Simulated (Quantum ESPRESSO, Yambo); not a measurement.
# Quasiparticle gap of TlBr (Pm-3m) in Yambo, part 2 of 3

How does a plane-wave GW calculation on TlBr (Pm-3m) run from the first input to the gap?

Quantum ESPRESSO 7.5 and Yambo 5.3.0; PBE and many-body steps on it, plane waves. Known limits of the many-body steps: not at the basis limit; no spin-orbit coupling; coarse k mesh.

So far. Step 2 (Ground state): The gap is direct, at (0.000, 0.000, -0.500). Step 3 (Bands along the symmetry lines): The gap is 1.864 eV, as in the run before at this level.

### 4. Empty states on the mesh, 4×4×4 mesh, 162 bands

Level of this step: DFT, PBE, plane waves, norm-conserving pseudopotentials (Quantum ESPRESSO).

The sums over transitions need many empty states on a uniform mesh; this step solves for them.

File pw.in:

```
&control
  calculation = 'nscf'
  prefix = 'x'
  outdir = 'o'
  pseudo_dir = 'pseudo'
/
&system
  ibrav = 0
  nat = 2
  ntyp = 2
  ecutwfc = 76.0
  nbnd = 162
  force_symmorphic = .true.
/
&electrons
  conv_thr = 1e-9
  electron_maxstep = 80
  diago_full_acc = .true.
  diago_thr_init = 5e-6
/
ATOMIC_SPECIES
  Tl 204.38 Tl.upf
  Br 79.904 Br.upf
CELL_PARAMETERS angstrom
  3.9800000000 0.0000000000 0.0000000000
  0.0000000000 3.9800000000 0.0000000000
  0.0000000000 0.0000000000 3.9800000000
ATOMIC_POSITIONS crystal
  Tl 0.0000000000 0.0000000000 0.0000000000
  Br 0.5000000000 0.5000000000 0.5000000000
K_POINTS automatic
  4 4 4 0 0 0
```

The run is started by

```console
> OMP_NUM_THREADS=1 mpirun -n 4 pw.x -nk 4 -in pw.in > pw.out
```

The log of the run:

```text
[banner, memory and clock lines left out]
Program PWSCF v.7.5 starts

     Atomic positions and unit cell read from directory:
     o/x.save/

     Message from routine setup:
     using ibrav=0 with symmetry is DISCOURAGED, use correct ibrav instead

     G-vector sticks info

     bravais-lattice index     =            0
     lattice parameter (alat)  =       7.5211  a.u.
     unit-cell volume          =     425.4473 (a.u.)^3
     number of atoms/cell      =            2
     number of atomic types    =            2
     number of electrons       =        38.00
     number of Kohn-Sham states=          162
     kinetic-energy cutoff     =      76.0000  Ry
     charge density cutoff     =     304.0000  Ry
     Exchange-correlation= PBE
                           (   1   4   3   4   0   0   0)

     celldm(1)=   7.521110  celldm(2)=   0.000000  celldm(3)=   0.000000
     celldm(4)=   0.000000  celldm(5)=   0.000000  celldm(6)=   0.000000

     crystal axes: (cart. coord. in units of alat)
               a(1) = (   1.000000   0.000000   0.000000 )
               a(2) = (   0.000000   1.000000   0.000000 )
               a(3) = (   0.000000   0.000000   1.000000 )

     reciprocal axes: (cart. coord. in units 2 pi/alat)
               b(1) = (  1.000000  0.000000  0.000000 )
               b(2) = (  0.000000  1.000000  0.000000 )
               b(3) = (  0.000000  0.000000  1.000000 )
     Pseudo is Norm-conserving + core correction, Zval = 21.0
     Generated using ONCVPSP code by D. R. Hamann
     Using radial grid of 2026 points,  7 beta functions with:
     Pseudo is Norm-conserving + core correction, Zval = 17.0
     Generated using ONCVPSP code by D. R. Hamann
     Using radial grid of 1098 points,  6 beta functions with:
     Tl               21.00   204.38000     Tl( 1.00)
     Br               17.00    79.90400     Br( 1.00)

     48 Sym. Ops., with inversion, found

   Cartesian axes

     site n.     atom                  positions (alat units)
         1        Tl     tau(   1) = (   0.0000000   0.0000000   0.0000000  )
         2        Br     tau(   2) = (   0.5000000   0.5000000   0.5000000  )

     number of k points=    10
                       cart. coord. in units 2pi/alat
        k(    1) = (   0.0000000   0.0000000   0.0000000), wk =   0.0312500
        k(    2) = (   0.0000000   0.0000000   0.2500000), wk =   0.1875000
        k(    3) = (   0.0000000   0.0000000  -0.5000000), wk =   0.0937500
[...]
k(    9) = (   0.2500000  -0.5000000  -0.5000000), wk =   0.1875000
        k(   10) = (  -0.5000000  -0.5000000  -0.5000000), wk =   0.0312500

     Dense  grid:    38089 G-vectors     FFT dimensions: (  45,  45,  45)

     The potential is recalculated from file :
     o/x.save/charge-density

     Starting wfcs are   22 randomized atomic wfcs +  140 random wfcs

     Band Structure Calculation

     End of band structure calculation

          k = 0.0000 0.0000 0.0000 (  4729 PWs)   bands (ev):

  -117.9295 -63.0349 -63.0349 -63.0349 -51.9404 -51.9404 -51.9404 -51.9401
   -51.9401  -6.2062  -2.5775  -2.5775  -2.4016  -2.4016  -2.4016   2.8811
     6.2297   6.2297   6.2297  14.5495  14.5495  14.7602  14.7602  14.7602
[...]
[... 9 further rows ...]
[...]
98.8887  99.0413

          k = 0.0000 0.0000 0.2500 (  4757 PWs)   bands (ev):

[...]
[... 9 further rows ...]
[...]
100.6591 100.6591

          k = 0.0000 0.0000-0.5000 (  4748 PWs)   bands (ev):

[...]
55.0355  55.1571  55.4642  56.1786  57.0943  57.7847  57.7847  59.0176
     [... 9 further rows ...]
    96.7059  97.5828  98.2717  98.3390  99.8343 100.0237 100.0237 100.1866
   100.1866 100.8100

          k = 0.0000 0.2500 0.2500 (  4741 PWs)   bands (ev):

     [... further k-points ...]

     highest occupied, lowest unoccupied level (ev):     7.5293    9.3938

     XML data file, pseudopotentials, collected wavefunctions
```

The job ended after 18 s (4 MPI ranks of Arm Neoverse V2, shared host; peak memory 0.47 GiB; 70 s of CPU time).

This step gave:

- gap: 1.864 eV
- k of the valence top: 0, 0, -0.5
- k of the conduction bottom: 0, 0, -0.5
- least direct gap: 1.864 eV
- k points computed: 10
- lowest point of the top converged band, above the valence top: 91.5119 eV

On this mesh the gap is 1.864 eV.

### 5. Conversion and set-up

This step: Yambo 5.3.0; conversion and set-up on PBE, plane waves, norm-conserving pseudopotentials.

The states are converted to the many-body program's format and the q mesh is built.

The run is started by

```console
> (cd o/x.save; p2y > p2y.log; mv SAVE ../..); yambo > setup.log
```

The log of the run:

```text
 Yambo, version 5.3.0

 [02] CORE Variables Setup
 =========================

  [02.01] Unit cells
  ==================

  Cell kind             :  CUB
  Atoms in the cell     :  Tl  Br
  number of Tl atoms    :  1
  number of Br atoms    :  1

  List of atomic masses
  Mass of Tl    :  204.3800
  Mass of Br    :  79.90400

  List of atomic coordinates    : [cc]
  Tl1       :  0.000000  0.000000  0.000000  order 1
  Br1       :  3.760555  3.760555  3.760555  order 2

  Alat factors          :  7.521110  7.521110  7.521110 [a.u.]
  Direct lattice volume :  425.4473 [a.u.]
  Direct lattice vectors:  A[ 1 ]  A[ 2 ]  A[ 3 ]
   A[ 1 ]:  1.000000  0.000000  0.000000  [iru]
   7.521110  0.000000  0.000000  [cc]
   A[ 2 ]:  0.000000  1.000000  0.000000  [iru]
   0.000000  7.521110  0.000000  [cc]
   A[ 3 ]:  0.000000  0.000000  1.000000  [iru]
   0.000000  0.000000  7.521110  [cc]

  Recip. lattice volume :  0.583034 [a.u.]
  Recip. lattice vectors:  B[ 1 ]  B[ 2 ]  B[ 3 ]
   B[ 1 ]:  1.000000  0.000000  0.000000  [iku]
   0.835407  0.000000  0.000000  [cc]
   B[ 2 ]:  0.000000  1.000000  0.000000  [iku]
   0.000000  0.835407  0.000000  [cc]
   B[ 3 ]:  0.000000  0.000000  1.000000  [iku]
   0.000000  0.000000  0.835407  [cc]

  [02.02] Symmetries
  ==================

  Inversion symmetry    : yes
  Spatial inversion     : yes
  Inversion index       :  25
  K-space Time-reversal : no
  Magnetic symmetries   : no
  Group table correct   : yes
  Symmetries units      :  [cc]

   [S  1]:  1.000000  0.000000  0.000000  0.000000  1.000000  0.000000  0.000000  0.000000  1.000000
   [S  2]: -1.000000  0.000000  0.000000  0.000000 -1.000000  0.000000  0.000000  0.000000  1.000000
   [S  3]: -1.000000  0.000000  0.000000  0.000000  1.000000  0.000000  0.000000  0.000000 -1.000000
[...]
[... 36 further rows ...]
   [S 47]:  0.000000  1.000000  0.000000  0.000000  0.000000 -1.000000  1.000000  0.000000  0.000000
   [S 48]:  0.000000 -1.000000  0.000000  0.000000  0.000000  1.000000  1.000000  0.000000  0.000000

  [02.03] Reciprocal space
  ========================

  nG shells         :   366
  nG charge         :   38089
  nG WFs            :   6015
  nC WFs            :   4782
  G-vecs. in first 36 shells:  [ Number ]
     1    7   19   27   33   57   81   93  123
    147   171   179   203   251   257   305   341   365
    389   437   461   485   515   587   619   691   739
[...]
...
  Shell energy in first 36 shells:  [ mHa ]
[...]
6979.04      7327.99      7676.95      8374.85      8723.80      9072.76      9421.71      10119.6      10468.6
    11166.5      11515.4      11864.4      12213.3      12562.3      12911.2      13260.2      13958.1      14307.0
  ...

  [02.04] K-grid lattice
  ======================

  Compatible Grid is   : 3D
  Base K vectors       :  K_min[ 1 ]  K_min[ 2 ]  K_min[ 3 ]
[...]
BZ  K-points                                      :   64

  K/Q-points units:
  rlu = crystal or reduced units; cc = cartesian coordinates; iku = interal k-units

  K [ 1]         [rlu]:  0.000000  0.000000  0.000000
         WF components:   4729
  K [ 2]         [rlu]:  0.000000  0.000000  0.250000
         WF components:   4757
  K [ 3]         [rlu]:  0.000000  0.000000 -0.500000
         WF components:   4748
[...]
K [ 8]         [rlu]:  0.250000  0.250000 -0.500000
[...]
K [ 9]         [rlu]:  0.250000 -0.500000 -0.500000
         WF components:   4736
  K [10]         [rlu]: -0.500000 -0.500000 -0.500000
         WF components:   4776

  [02.05] Energies & Occupations
  ==============================

  [X] === General ===
  [X] Electronic Temperature                        :  0.000000  0.000000 [eV K]
  [X] Bosonic    Temperature                        :  0.000000  0.000000 [eV K]
  [X] Finite Temperature mode                       : no
  [X] El. density                                   :  0.60275E+24 [cm-3]
  [X] Fermi Level                                   :  7.529349 [eV]

  [X] === Gaps and Widths ===
  [X] Conduction Band Min                           :  1.864467 [eV]
  [X] Valence Band Max                              :  0.000000 [eV]
  [X] Filled Bands                                  :  19
  [X] Empty Bands                                   :   20  162
  [X] Direct Gap                                    :  1.864467 [eV]
  [X] Direct Gap localized at k                     :  3
  [X] Indirect Gap                                  :  1.864467 [eV]
  [X] Indirect Gap between kpts                     :  3  3
  [X] Last valence band width                       :  1.916830 [eV]
  [X] 1st conduction band width                     :  5.155643 [eV]

  E @ K [ 1]:  [eV]
  -125.4589  -70.5642  -70.5642  -70.5642  -59.4697  -59.4697  -59.4697  -59.4694
  -59.46940 -13.73551 -10.10682 -10.10682  -9.93091  -9.93091  -9.93091  -4.64828
  -1.299691 -1.299691 -1.299691  7.020110  7.020110  7.230825  7.230825  7.230825
[...]
occ @ K [ 1]
[...]
E @ K [ 2]:  [eV]
[...]
occ @ K [ 2]
[...]
E @ K [ 3]:  [eV]
[...]
occ @ K [ 3]
[...]
E @ K [ 8]:  [eV]
[...]
occ @ K [ 8]
[...]
E @ K [ 9]:  [eV]
[...]
occ @ K [ 9]
[...]
E @ K [10]:  [eV]
[...]
occ @ K [10]
[...]
0.000000  0.000000  0.000000  0.000000  0.000000  0.000000  0.000000  0.000000
   0.000000  0.000000  0.000000  0.000000  0.000000  0.000000  0.000000  0.000000

 [03] Transferred momenta grid and indexing
 ==========================================

 IBZ Q-points                                      :  10
 BZ  Q-points                                      :   64

 K/Q-points units:
 rlu = crystal or reduced units; cc = cartesian coordinates; iku = interal k-units

 Q [ 1]         [rlu]:  0.000000  0.000000  0.000000
 Q [ 2]         [rlu]:  0.000000  0.000000  0.250000
 Q [ 3]         [rlu]:  0.000000  0.000000 -0.500000
[...]
Q [ 8]         [rlu]:  0.250000  0.250000 -0.500000
 Q [ 9]         [rlu]:  0.250000 -0.500000 -0.500000
 Q [10]         [rlu]: -0.500000 -0.500000 -0.500000

  [03.01] X indexes
  =================

   [03.01.01] Sigma indexes
   ========================

 [06] Game Over & Game summary
```

(Part 2 of 3 ends here.)

[Paths, hosts, dates, memory and timing lines, banners, echoed tables and standing remarks are left out of the program output.]

[Logs are printed without paths, hosts, clocks, repeated set-up lines and the standing remarks that a program may print on its own settings, such as how far it seeks lower states.]

[Runs of the session that timed out or met a known fault of the program may be left out.]

[Hosts, paths, dates, database ids (printed as entryN), source tags and the programs' standing remarks are cut or masked in the printed files.]
